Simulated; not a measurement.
**Diamond (Fd-3m, 2 atoms a cell): band gap by G0W0 on PBE**

Aim: the quasiparticle gap of Diamond (Fd-3m, 2 atoms a cell), starting from PBE.

Program: an electronic-structure code. Level of theory: PBE, then G0W0 on it, plane waves, PAW. Results are calculated unless marked as measured.

**The experiments to reproduce.**

- Gap 5.47 eV: experimental band gap used as input; bulk crystal (quoted in “Enhanced Electron Emission Performance and Air‐Surface Stability in ScO‐Terminated Diamond for Thermionic Energy Converters”, 2024, pmc:11600692).

- Gap 5.5 eV: band gap, experimental literature value; bulk crystal (quoted in “Fermi level pinning by defects can explain the large reported carbon 1s binding energy variations in diamond”, 2019, arxiv:1902.02958).

Most raw output is cut from this account.

## Step 1: Set-up

It takes space group Fd-3m (No. 227, cubic). Conventional cell: a = 3.567 Å, b = 3.567 Å, c = 3.567 Å, α = 90.00°, β = 90.00°, γ = 90.00°. Nearest to C lie 4 C at 1.54 Å.

The cell and positions come from the Crystallography Open Database and are kept as given unless a step says otherwise.

## Step 2: The PBE band structure

The cheap functional maps the bands first; the places of the edges decide which points the dearer methods must see.

This step: DFT, PBE, plane waves, PAW; PAW set soft_1.

Input file input.yaml:

```yaml
crystal:
  lattice:
    - [0.0, 1.78337, 1.78337]
    - [1.78337, 0.0, 1.78337]
    - [1.78337, 1.78337, 0.0]
  atoms:
    - { symbol: C, position: [0.0, 0.0, 0.0] }
    - { symbol: C, position: [0.25, 0.25, 0.25] }
kpoints:
  mp_grid: { grid: [12, 12, 12] }
  band_path:
    path:
      - [[0.0, 0.0, 0.0], [0.5, 0.0, 0.5], [0.625, 0.25, 0.625]]
      - [[0.375, 0.375, 0.75], [0.0, 0.0, 0.0], [0.5, 0.5, 0.5], [0.5, 0.25, 0.75], [0.5, 0.0, 0.5]]
    npoints: 10
hamiltonian:
  xc: pbe
  pseudopotentials: { kind: paw, paw: { folder: soft_1 } }
scf:
  occupations: { method: fermi_dirac, width: 0.02 }
  n_extra_bands: 4
output:
  eigenvalues: true
  write_density: true
  write_potential: true
  elf: true
  volumetric_format: npy
```

Started as:

```console
$ dft run input.yaml --threads 4 --pin off --max-ram 138240MiB --backend cuda --events-out ev --progress --plain --runs-dir out --devices 1 --max-vram 26GiB
```

Wall time 11 s (1 × NVIDIA H100 80GB HBM3 (shared by 3 runs) with 4 threads of AMD EPYC 7R13 (Zen 3), shared host); peak memory 0.85 GiB.

This step gave:

```
filled bands         : 4
gap                  : 4.141 eV
valence top at       : Γ
conduction bottom at : k = (0.350, 0.000, 0.350)
least direct gap     : 5.592 eV
```

The gap is indirect, with the least direct gap 1.45 eV higher.

The electronic bands at the labelled points (eV, zero at the top of the highest nominally filled band; v1 is the highest filled band, c1 the lowest empty one):

| point | v4 | v3 | v2 | v1 | c1 | c2 | c3 | c4 |
| --- | --- | --- | --- | --- | --- | --- | --- | --- |
| Γ | -21.49 | 0.00 | 0.00 | 0.00 | 5.59 | 5.59 | 5.59 | 13.25 |
| halfway | -19.20 | -4.52 | -4.13 | -4.13 | 4.45 | 10.23 | 11.58 | 11.58 |
| X | -12.77 | -12.77 | -6.31 | -6.31 | 4.77 | 4.77 | 16.78 | 16.78 |
| halfway | -12.69 | -12.51 | -7.57 | -6.07 | 5.00 | 6.67 | 16.09 | 16.43 |
| U | -12.98 | -11.74 | -9.32 | -5.37 | 5.68 | 10.73 | 14.35 | 15.59 |
| jump to K | -12.98 | -11.74 | -9.32 | -5.37 | 5.68 | 10.73 | 14.35 | 15.59 |
| halfway | -18.93 | -6.51 | -5.57 | -1.75 | 8.15 | 8.63 | 10.04 | 13.61 |
| Γ | -21.49 | 0.00 | 0.00 | 0.00 | 5.59 | 5.59 | 5.59 | 13.25 |
| halfway | -19.77 | -6.59 | -1.75 | -1.75 | 7.79 | 7.79 | 8.13 | 14.58 |
| L | -15.71 | -13.38 | -2.81 | -2.81 | 8.47 | 8.47 | 8.82 | 15.66 |
| halfway | -14.70 | -12.37 | -6.32 | -4.69 | 8.30 | 9.44 | 13.02 | 14.84 |
| W | -11.98 | -11.98 | -8.33 | -8.33 | 10.62 | 10.62 | 12.29 | 12.29 |
| halfway | -12.43 | -12.43 | -7.32 | -7.32 | 6.87 | 6.87 | 15.54 | 15.54 |
| X | -12.77 | -12.77 | -6.31 | -6.31 | 4.77 | 4.77 | 16.78 | 16.78 |

ELF in the ac plane of a cell with a along [110], b along [-110] and c along [001] of the cube at fractional y = 0.000, with atoms of C within 0.2 Å of it. It is the smooth field of the valence electrons, not physical close to the nuclei.

Ten even steps from '0' (0.03) to '9' (0.89), each cell a mean:
```
02565310256531
35523543552354
79724987972498
48978964897896
15645621564562
55301455530145
53000245300024
10000001000000
00132100013210
```
Columns run along a (5.0 Å), rows up along c (3.6 Å), edges of the conventional cell, whose origin can differ from the input's. Atoms in or near the plane, at fractional coordinates: C at (0.00, 0.50), C at (0.50, 0.50), C at (0.25, 0.75), C at (0.75, 0.75).

Electrostatic potential energy in the ac plane of a cell with a along [110], b along [-110] and c along [001] of the cube at fractional y = 0.000, with atoms of C within 0.2 Å of it. With pseudopotentials it is smooth inside the atoms' cores, unlike the true potential.

Ten even steps from '_' (-48 eV) to '@' (14 eV), each cell a mean:
```
@@@@%%****@@@@@@@@%%****@@@@
@@%%==__..##@@@@%%==__..##@@
####--__..**######--__..**##
..++##++****::..++##++****::
__--%%@@@@**____--%%@@@@**__
--**@@@@@@%%++--**@@@@@@%%++
%%@@@@@@@@@@@@%%@@@@@@@@@@@@
@@@@@@@@@@@@@@@@@@@@@@@@@@@@
@@@@@@@@@@@@@@@@@@@@@@@@@@@@
```
Columns run along a (5.0 Å; values clipped at the 3rd and 97th percentile), rows up along c (3.6 Å), edges of the conventional cell, whose origin can differ from the input's. Atoms in or near the plane, at fractional coordinates: C at (0.00, 0.50), C at (0.50, 0.50), C at (0.25, 0.75), C at (0.75, 0.75).

## Step 3: G0W0 on the 12×12×12 mesh

Now the one-shot GW correction: screening in the RPA, then the self-energy of the levels asked for. This step takes hard PAW files.

This step: G0W0 on PBE, plane waves, PAW.

Input file input.yaml:

```yaml
crystal:
  lattice:
    - [0.0, 1.78337, 1.78337]
    - [1.78337, 0.0, 1.78337]
    - [1.78337, 1.78337, 0.0]
  atoms:
    - { symbol: C, position: [0.0, 0.0, 0.0] }
    - { symbol: C, position: [0.25, 0.25, 0.25] }
kpoints:
  mp_grid: { grid: [12, 12, 12] }
hamiltonian:
  xc: pbe
  pseudopotentials: { kind: paw, source: dft }
scf:
  occupations: { method: fixed }
gw:
  n_empty_bands: 305
  ecut_chi: 520
  qp_bands: [v2, c2]
  qp_kpoints: band_edges
  screening: { model: contour_deformation }
```

It took 2.7 min on 1 × NVIDIA H100 80GB HBM3 (shared by 3 runs) with 4 threads; peak memory 2.7 GiB; 5.6 min of CPU time.

This step gave:

- bands summed: 309
- RPA ε∞ on this mesh (eigenvalues): 5.530, 5.530, 5.530
- plane waves in the screening matrix: 307
- q-points in the mesh: 1728
- G0W0 gap on the mesh: 5.642 eV
- k of the valence top: 0, 0, 0
- k of the conduction bottom: 0, 0.3333, 0.3333
- starting gap on the mesh: 4.158 eV
- Z at the valence top: 0.8272
- Z at the conduction bottom: 0.8381
- least direct G0W0 gap on the computed points: 7.415 eV

The gap on the mesh goes from 4.16 eV to 5.64 eV, a correction of +1.48 eV. Between the two edge states, bare exchange in place of the xc potential would open the gap by 7.76 eV, and correlation takes back 6.28 eV.

Limits: finite bands, cutoff and mesh. v1 is the top filled band, c1 the lowest empty one. The levels before and after the correction (eV, zero at the valence-band top of each column):

|  | conduction bottom | valence top |
| --- | --- | --- |
| Kohn-Sham | 4.16 | 0.00 |
| G0W0 | 5.64 | 0.00 |

|  | level | occupation | energy (eV) |
| --- | --- | --- | --- |
| Kohn-Sham | Γ v2-v1 | 2 | 0.000 |
| Kohn-Sham | Γ c1-c2 | 0 | 5.598 |
| Kohn-Sham | (0 0.333 0.333) v2-v1 | 2 | -5.307 |
| Kohn-Sham | (0 0.333 0.333) c1 | 0 | 4.158 |
| Kohn-Sham | (0 0.333 0.333) c2 | 0 | 7.746 |
| G0W0 | Γ v2-v1 | 2 | 0.000 |
| G0W0 | Γ c1-c2 | 0 | 7.415 |
| G0W0 | (0 0.333 0.333) v2-v1 | 2 | -5.574 |
| G0W0 | (0 0.333 0.333) c1 | 0 | 5.642 |
| G0W0 | (0 0.333 0.333) c2 | 0 | 9.247 |

How the two edges are built up, in eV (the quasiparticle level is the starting level plus Σx plus Σc less Vxc):

| run | edge | start | Σx | Σc | Vxc | Z | QP |
| --- | --- | --- | --- | --- | --- | --- | --- |
| G0W0 | valence top | 13.36 | -20.05 | 1.20 | -17.77 | 0.83 | 12.29 |
| G0W0 | conduction bottom | 17.52 | -9.77 | -5.07 | -15.26 | 0.84 | 17.93 |

The mesh misses an edge: the PBE gap is 4.16 eV on it and 4.14 eV over path and its own mesh together. Taking the shift of +1.48 eV as rigid gives 5.62 eV for the zone.

## Step 4: Outcome

```
PBE gap                              : 4.14 eV, indirect
G0W0 gap on the mesh                 : 5.64 eV, from k = Γ to k = (0.000, 0.333, 0.333)
G0W0 gap over the zone (rigid shift) : 5.62 eV
GW settings                          : 12×12×12 mesh, 305 empty bands, screening to 520 eV, hard PAW files
known limits                         : not at the basis limit
```

**Reading.** G0W0 changes the gap by +1.48 eV, from 4.16 eV to 5.64 eV on the mesh: the valence edge shifts by −1.07 eV and the conduction edge by +0.41 eV on the run's own scale. Z is 0.83 and 0.84 at the edges, as usual for well-defined quasiparticles. The GW step took 2.7 min, about 15 times the 11 s of the PBE step. The run is at finite bands, cutoff and mesh; with a second rung (194 bands and 380 eV gave 5.62 eV, 309 bands and 520 eV 5.64 eV), a line in one over the bands estimates the limit at 5.68 eV on this mesh. Against experiment, by G0W0@PBE: the gap of 5.62 eV lies +0.15 eV from the measured 5.47 eV (kind not stated, quoted 2024); the gap of 5.62 eV lies +0.12 eV from the measured 5.5 eV (kind not stated, quoted 2019). The step to the limit would move the fundamental gap by +0.03 eV. The calculation has static nuclei and no excitons; a measured gap holds zero-point and thermal motion, which mostly lowers it.

[Paths, hosts, dates, memory and timing lines, banners, echoed tables and standing remarks are left out of the program output.]

[Logs are printed without paths, hosts, clocks, repeated set-up lines and the standing remarks that a program may print on its own settings, such as how far it seeks lower states.]

[Runs of the session that timed out or met a known fault of the program may be left out.]

[Cells called generated may have been cut or substituted from an entry of the Crystallography Open Database or the Materials Project.]

[Hosts, paths, dates, database ids (printed as entryN), source tags and the programs' standing remarks are cut or masked in the printed files.]
